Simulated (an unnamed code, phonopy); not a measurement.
## KI: B_T against temperature, fitted and tested on a withheld row

System: KI, 1 K and 1 I in the cell, space group Fm-3m. Cell as run: a = 4.821, b = 4.821, c = 4.821 Å, angles 60.0, 60.0, 60.0°, 2 atoms. From the study “How KI (Fm-3m) expands on warming”.

Method: DFT LDA, scalar-relativistic, plane waves, PAW (unnamed code).

Phonopy-qha, vinet fit of F(V) at each temperature.

The table, with one value held back:

```csv
temperature (K),B_T (GPa)
75,15.29
100,15.07
125,14.84
150,14.61
175,14.37
200,14.13
225,13.88
250,13.63
275,13.38
300,?
325,12.86
350,12.60
375,12.33
400,12.06
425,11.78
450,11.50
475,11.22
```

Choose a law, fit it, and give the withheld B_T (temperature = 300 K).

**Law.** Once most modes are excited, both the growth of the volume and the vibrations' own part of the curvature go almost in proportion to T, so B_T is close to a straight line. Only rows from 300 K up are used. In symbols, B_T = c0 + c1 τ, τ = T/100 K, with B_T in GPa.

**Fit.** Least squares on 7 rows: the means are 4 for τ and 12.05 for the value; the sums about the means are Sxx = 1.75 and Sxy = -1.9175. So c1 = Sxy/Sxx = -1.0957 and c0 = 12.05 − c1 × 4 = 16.4329.

| temperature (K) | τ | computed | fit | computed − fit |
| --- | --- | --- | --- | --- |
| 325 | 3.25 | 12.86 | 12.872 | -0.012 |
| 350 | 3.5 | 12.60 | 12.598 | 0.002 |
| 375 | 3.75 | 12.33 | 12.324 | 0.006 |
| 400 | 4 | 12.06 | 12.050 | 0.010 |
| 425 | 4.25 | 11.78 | 11.776 | 0.004 |
| 450 | 4.5 | 11.50 | 11.502 | -0.002 |
| 475 | 4.75 | 11.22 | 11.228 | -0.008 |

The modulus falls by 1.1 GPa for each 100 K, 8.3 % of its value at 300 K.

**Prediction.** At temperature = 300 K, τ = 3, so the law predicts 13.146 GPa. The computed value is 13.12 GPa, 0.026 below the prediction (0.2 % of it). The row lies beyond the fitted rows, so this is an extrapolation. The miss is 3.6 times the rms residual of the fit, 0.007.

Wall times in the study that this comes from, which may hold more runs than are used here (unnamed code, LDA, KI, 2 atoms), all on 8 threads of Arm Neoverse V2, shared host:

| run | k-mesh | cutoff | q-mesh | runs | wall time |
| --- | --- | --- | --- | --- | --- |
| SCF | 4×4×4 | 420 eV | – | 1 | 0.67 s |
| cell relaxation | 6×6×6 | 420 eV | – | 2 | 0.61 to 1.4 s each |
| cell relaxation | 8×8×8 | 420 eV | – | 1 | 1.5 s |
| cell relaxation | 8×8×8 | 550 eV | – | 1 | 1 s |
| DFPT phonons and thermal expansion | 8×8×8 | 550 eV | 4×4×4 | 1 | 12 min |
| DFPT phonons and thermal expansion | 12×12×12 | 487.2 eV | 4×4×4 | 1 | 29 min |

[Logs are printed without paths, hosts, clocks, repeated set-up lines and the standing remarks that a program may print on its own settings, such as how far it seeks lower states.]

[Hosts, paths, dates, database ids (printed as entryN), source tags and the programs' standing remarks are cut or masked in the printed files.]

[A step with changed settings may run another functional than the one named; its input shows which.]

[Pressures of single members of a volume series are the stress at the run's cutoff; with an incomplete basis they can lie off −dE/dV of the same runs, and they are not shown converged.]
